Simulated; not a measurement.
# Bands by layer and vacuum level of the (001) face of TaSe2 (6-atom slab), part 2 of 3

Wanted: the bands by layer, the work function or ionisation potential, and valence spectra of the (001) face of TaSe2 (6-atom slab). Spin–orbit coupling is left out of the bands unless a step names it.

DFT, PBEsol, plane-wave PAW, default files, scalar-relativistic.

So far, work function, upper face (eV): step 3 (relaxation) 4.75.

## 4. Layer-resolved bands, DOS and potential (continued)

A(k,E), top over k along the path and E. Zero: Fermi level.

Ten even steps from '0' (0.01 eV⁻¹) to '9' (3.58 eV⁻¹), each cell a mean:
```
001233211100000222100000000000
001332100000000000001244431000
133112320000000000246544446631
732100012100000135531000000257
455433233431013531000000000034
001233221246464100000000001210
000001222224953321000000012000
000000000014341012311000110000
000000000131013210022333100000
000000122330002234322222000000
000012113311111211221101200000
000220132111111110012111232100
332114422222322243222221123233
655651022134443102112233334556
002322211210001211222333333310
121113332000000012332112211121
632334321000000002221111111235
122210012211011121121000000121
000000000112221100001210012100
000000000000000000000012210000
000000000000000000000000000000
000000000000000000000000000000
```
Columns: k along the path (Å⁻¹) from 0 to 2.82; rows upwards: E (eV) from -7.7 to 3.18.

A(k,E), middle over k along the path and E. Zero: Fermi level.

Values in eV⁻¹, 12 rows by 16 columns, each cell a mean:
```
0.06 0.33 0.54 0.45 0.28 0.16 0.04 0.08 0.41 0.29 0.08 0.13 0.17 0.15 0.09 0.05
0.44 0.18 0.14 0.32 0.31 0.09 0.04 0.05 0.20 0.52 0.58 0.30 0.10 0.19 0.42 0.51
0.52 0.71 0.65 0.53 0.71 0.92 0.42 0.75 0.83 0.36 0.07 0.03 0.02 0.03 0.18 0.44
0.03 0.06 0.22 0.39 0.44 0.60 1.99 1.03 0.49 0.26 0.07 0.04 0.04 0.31 0.32 0.04
0.02 0.03 0.04 0.09 0.26 0.94 0.65 1.09 0.60 0.39 0.52 0.55 0.57 0.28 0.03 0.02
0.04 0.07 0.43 0.82 1.18 1.04 0.39 0.60 1.21 1.33 1.09 0.87 0.88 0.37 0.06 0.04
0.58 0.84 0.74 1.25 0.98 0.48 0.60 0.54 0.81 0.66 0.75 0.79 0.73 1.19 0.87 0.58
1.58 1.64 1.57 0.71 0.66 0.78 0.80 0.83 0.56 0.82 0.79 1.11 1.16 1.24 1.72 1.58
1.22 0.96 0.84 1.03 0.51 0.12 0.04 0.06 0.33 0.72 0.95 0.80 0.87 0.84 0.97 1.24
1.13 0.99 0.85 0.44 0.50 0.31 0.22 0.25 0.43 0.52 0.70 0.35 0.14 0.16 0.55 1.10
0.06 0.07 0.04 0.03 0.06 0.24 0.32 0.30 0.13 0.04 0.06 0.53 0.70 0.71 0.40 0.07
0.02 0.02 0.02 0.01 0.01 0.02 0.02 0.02 0.01 0.01 0.02 0.03 0.05 0.04 0.03 0.02
```
Columns: k along the path (Å⁻¹) from 0 to 2.82; rows upwards: E (eV) from -7.7 to 3.18.

Peaks of A(k,E) at the labelled points: for each region the eleven nearest the zero at most, each over 6 % of that point's highest, and the highest may be left out; weight and spread sum the levels within three half widths or 0.3 eV, so near peaks share levels. Peaks of the spectral function, the first 40 of 74 rows:

```
point  weight on  E (eV)  A (1/eV)  weight near the peak  rms spread of levels (eV)
    K      total    -5.2     6.496                     4                      0.145
    K      total   -4.92     12.06                     5                      0.111
    K      total   -3.36        14                     6                      0.068
    K      total     1.2     8.464                     4                      0.084
    K      total    1.34      8.88                     6                      0.179
    K      total     1.6     7.478                     4                      0.134
    K        top    -5.2     1.872                 0.893                       0.14
    K        top    -4.9     3.915                 1.568                      0.115
    K        top   -3.32     4.597                 1.938                      0.065
    K        top     1.2     3.635                 1.681                      0.084
    K        top    1.34     3.627                 2.504                      0.181
    K        top     1.6     3.076                 1.622                      0.134
    K     middle    -5.2     2.675                 2.151                      0.143
    K     middle   -4.96     4.727                 1.807                      0.099
    K     middle   -3.38     4.822                 2.074                      0.075
    K     middle    1.34      1.55                 0.935                      0.169
    K     middle     1.6     1.265                 0.726                      0.133
    Γ      total    -6.2     3.366                     1                          0
    Γ      total   -5.78     3.353                     1                          0
    Γ      total   -3.28     12.88                     4                      0.005
    Γ      total    -2.8     3.805                     1                          0
    Γ      total   -1.88     3.359                     1                          0
    Γ      total    -0.2     13.78                     6                      0.142
    Γ      total     0.1     17.38                     7                      0.126
    Γ      total     0.5      4.31                     1                          0
    Γ        top    -6.2     1.152                  0.34                          0
    Γ        top   -5.78     1.311                 0.394                          0
    Γ        top   -3.28     4.836                 1.505                      0.005
    Γ        top    -2.8     1.184                 0.299                          0
    Γ        top   -1.88     1.109                 0.329                          0
    Γ        top    -0.2     3.966                 1.941                      0.149
    Γ        top     0.1     7.034                 2.625                      0.113
    Γ        top     0.5     1.449                 0.317                          0
    Γ     middle    -6.2     1.032                 0.312                          0
    Γ     middle   -5.78     0.712                 0.206                          0
    Γ     middle   -3.28     3.063                 0.943                      0.005
    Γ     middle    -2.8     1.394                  0.39                          0
    Γ     middle   -1.88     1.095                 0.328                          0
    Γ     middle    -0.2      5.74                 2.061                        0.1
    Γ     middle     0.1     3.068                 1.663                      0.139
```

The DOS has structure finer than the step of the table below, so its rows give means over 1 eV, whole bins alone (the curve runs from -16.5 to 3.38 eV). Peaks (eV: height): total -13.2: 10.2, -4.8: 7.81, -3.4: 9.63, -2.3: 6.36; Se 4p -4.8: 5.81, -3.4: 6.03, -2.3: 5.00, -1.6: 3.21; Ta 5d -3.4: 3.18, 0.1: 2.76, 2.0: 4.72, 2.3: 4.87; Se 4s -13.2: 8.46; Ta 6s -14.0: 0.382, -5.7: 0.461, 2.3: 0.393.

* holds the states left over by the projection beside any projected weight of its own. The DOS by E, zero at the Fermi level; means over each step; values in states/eV/cell:

```
E (eV)    total    Se 4p    Ta 5d    Se 4s    Ta 6s   Ta 6p*
   -16        0        0        0        0        0        0
   -15    0.163  0.00288   7.5e-5    0.105   0.0545   2.0e-4
   -14     1.70   0.0500   0.0402     1.26    0.339  0.00901
   -13     6.13   0.0898    0.606     5.25    0.139   0.0372
   -12  0.00367   4.7e-5   1.3e-4  0.00344   1.2e-5   3.3e-5
   -11        0        0        0        0        0        0
   -10        0        0        0        0        0        0
    -9        0        0        0        0        0        0
    -8        0        0        0        0        0        0
    -7   0.0290   0.0170  0.00693   2.7e-4  0.00452   2.5e-4
    -6     2.29     1.37    0.506   0.0884    0.306   0.0233
    -5     4.83     3.34    0.984    0.168    0.247   0.0918
    -4     5.41     3.49     1.62    0.137   0.0676   0.0894
    -3     6.21     4.17     1.76    0.132   0.0432    0.104
    -2     4.27     3.45    0.630   0.0714   0.0272   0.0908
    -1     1.63    0.831    0.735   0.0210   0.0139   0.0306
     0     2.84    0.777     1.96   0.0253   0.0213   0.0632
     1     3.53     1.16     2.24   0.0123   0.0355   0.0851
     2     4.76    0.695     3.80   0.0111    0.174   0.0784
```

This run's widths, added to any smearing of the DOS itself: Gaussian 0.1 eV, Lorentzian 0.05 eV plus 0.03 an eV of depth. Table of intensity by binding energy, zero at the Fermi level; values in % of the maximum within 13 eV:

```
binding energy (eV)  21.2 eV  150 eV  1486.7 eV  5950 eV
                 -1    0.525   0.426      0.559    0.408
                  0     25.9    9.90       22.9     16.4
                  1     20.2    10.5       18.9     13.3
                  2     39.0    38.5       41.5     27.3
                  3     67.5    53.6       68.1     46.0
                  4     62.5    48.8       63.5     43.6
                  5     50.8    47.3       55.0     38.4
                  6     20.9    19.0       23.1     17.1
                  7     1.59    1.67       1.92     1.50
                  8    0.570   0.882      0.906    0.815
                  9    0.320   0.864      0.798    0.828
                 10    0.209    1.19       1.01     1.17
                 11    0.149    2.30       1.86     2.29
                 12        -    8.06       6.32     8.03
                 13        -     105       82.6      105
                 14        -    30.0       23.4     30.9
                 15        -    5.40       4.23     5.58
                 16        -    1.62       1.29     1.65
```

Maxima picked by a test of local sharpness, so broad peaks and shoulders can be missing; peaks within 0.45 eV of a curve's cut are left out. Valence peaks, by row:

```
photon energy (eV)  binding energy (eV)  height (% of the maximum within 13 eV)  main shell  its share (%)
              21.2                  4.8                                   63.33       Se 4p           59.3
              21.2                  3.4                                     100       Ta 5d          55.93
              21.2                 2.25                                   58.26       Se 4p          65.46
              21.2                 1.65                                   34.93       Se 4p          71.88
              21.2                 0.35                                    42.1       Ta 5d          81.22
               150                13.15                                   112.3       Se 4s          96.17
               150                  4.8                                   58.33       Se 4p             85
               150                 3.45                                   75.12       Se 4p          78.27
               150                  2.3                                    58.1       Se 4p           87.8
               150                  1.7                                   36.15       Se 4p          92.52
               150                 0.35                                   18.42       Se 4p          56.43
              1487                13.15                                   89.77       Se 4s          86.34
              1487                  4.8                                   66.85       Se 4p          64.15
              1487                  3.4                                     100       Se 4p          50.16
              1487                 2.25                                   62.23       Se 4p          69.69
              1487                 1.65                                   37.13       Se 4p          76.79
              1487                 0.35                                   37.98       Ta 5d           74.7
              5950                13.15                                     114       Se 4s          91.67
              5950                 4.85                                   45.08       Se 4p          56.26
              5950                  3.4                                   68.35       Ta 5d          49.11
              5950                 2.25                                   41.12       Se 4p          62.98
              5950                 1.65                                   23.62       Se 4p          72.04
              5950                 0.35                                   26.83       Ta 5d          76.49
```

From the Fermi level. The planar mean, electrostatic potential by z:

z (Å), planar mean, electrostatic potential (eV) and a bar from the least value:
```
        0        4.7 ##############################
        1        4.7 ##############################
        2        4.7 ##############################
        3        4.7 ##############################
        4        4.7 ##############################
        5        4.7 ##############################
        6        4.6 ##############################
        7        2.4 ##########################
        8       -4.1 ################
        9       -7.8 #########
       10      -11.7 ###
       11       -4.7 ###############
       12       -0.4 ######################
       13        4.2 #############################
       14       -1.9 ###################
       15       -5.1 ##############
       16      -13.6 
       17       -6.7 ###########
       18       -3.8 ################
       19        3.3 ############################
       20        4.7 ##############################
       21        4.7 ##############################
       22        4.7 ##############################
       23        4.7 ##############################
       24        4.7 ##############################
       25        4.7 ##############################
```

Shapes are the site's partial DOS without matrix elements, which overweights lines from ligand s bands. The intensity by emission energy less the core level's binding energy, zero at the Fermi level; read off at these points; values in % of the unpolarised maximum:

```
emission energy less the core level's binding energy (eV)  Se K-beta valence  Se K-beta valence, E along x  Se K-beta valence, E along y  Se K-beta valence, E along z  Se L3-N1  Ta L-beta5
                                                   -16.50               1.75                          1.72                          1.72                          1.82      6.09        8.88
                                                   -16.00               1.96                          1.91                          1.91                          2.04      8.63        10.1
                                                   -15.50               2.22                          2.16                          2.16                          2.32      13.1        11.6
                                                   -15.00               2.55                          2.48                          2.48                          2.68      21.7        13.3
                                                   -14.50               2.95                          2.87                          2.87                          3.11      37.2        15.2
                                                   -14.00               3.38                          3.30                          3.30                          3.55      61.6        17.0
                                                   -13.50               3.76                          3.67                          3.67                          3.94      91.3        18.4
                                                   -13.00               4.01                          3.91                          3.91                          4.19      96.5        19.3
                                                   -12.50               4.15                          4.07                          4.07                          4.33      64.9        19.7
                                                   -12.00               4.34                          4.27                          4.27                          4.47      34.6        19.7
                                                   -11.50               4.66                          4.61                          4.61                          4.75      19.2        19.6
                                                   -11.00               5.16                          5.13                          5.13                          5.21      11.9        19.8
                                                   -10.50               5.85                          5.84                          5.84                          5.87      8.09        20.5
                                                   -10.00               6.79                          6.80                          6.80                          6.75      5.87        21.8
                                                    -9.50               8.03                          8.08                          8.08                          7.94      4.49        23.7
                                                    -9.00               9.72                          9.81                          9.81                          9.53      3.59        26.4
                                                    -8.50               12.1                          12.2                          12.2                          11.7      2.99        30.0
                                                    -8.00               15.4                          15.7                          15.7                          14.8      2.62        34.7
                                                    -7.50               20.3                          20.8                          20.8                          19.3      2.44        40.6
                                                    -7.00               27.6                          28.4                          28.4                          26.0      2.55        47.9
                                                    -6.50               37.8                          38.9                          38.9                          35.7      3.15        56.3
                                                    -6.00               50.7                          51.7                          51.7                          48.6      4.40        65.6
                                                    -5.50               64.7                          65.4                          65.4                          63.2      5.65        75.2
                                                    -5.00               77.9                          77.9                          77.9                          77.7      5.81        84.4
                                                    -4.50               88.3                          86.9                          86.9                          91.1      5.32        92.2
                                                    -4.00               95.9                          92.8                          92.8                           102      5.64        97.6
                                                    -3.50               99.8                          96.3                          96.3                           107      5.88        99.9
                                                    -3.32              100.0                          96.4                          96.4                           107      5.70        99.9
                                                    -3.00               98.4                          94.8                          94.8                           106      5.14        98.9
                                                    -2.50               91.8                          87.8                          87.8                          99.6      4.27        95.2
                                                    -2.00               80.5                          76.9                          76.9                          87.4      3.25        89.8
                                                    -1.50               66.0                          63.5                          63.5                          70.7      2.25        83.6
                                                    -1.00               51.4                          49.8                          49.8                          54.1      1.76        77.0
                                                    -0.50               39.1                          37.9                          37.9                          40.9      1.47        69.8
                                                     0.00               29.3                          28.3                          28.3                          30.6      1.13        61.8
                                                     0.50               21.7                          21.0                          21.0                          22.7     0.785        53.5
                                                     1.00               16.3                          15.7                          15.7                          17.0     0.597        45.4
```

Shapes are the site's partial DOS without matrix elements, which overweights lines from ligand s bands. Emission peaks, by row:

```
                        line  energy (eV)  height (%)
           Se K-beta valence        -3.35         100
Se K-beta valence, E along x        -3.35       96.47
Se K-beta valence, E along y        -3.35       96.47
Se K-beta valence, E along z        -3.35         107
                    Se L3-N1        -13.2         100
                  Ta L-beta5         -3.4         100
```

Run time: 10 s on 4 threads of AMD EPYC 7B13 (Zen 3), shared host (SCF, states at listed k-points, fields at the nuclei and DOS, PBEsol, TaSe2, 6 atoms, k-mesh 12×12×1, cutoff 420 eV).

(Continued in part 3 of 3.)

[Logs are printed without paths, hosts, clocks, repeated set-up lines and the standing remarks that a program may print on its own settings, such as how far it seeks lower states.]

[Hosts, paths, dates, database ids (printed as entryN), source tags and the programs' standing remarks are cut or masked in the printed files.]

[Maps of the electrostatic potential energy from the program leave out the sawtooth potential of an applied field or a dipole correction, so their vacuum need not be flat; work functions include it.]
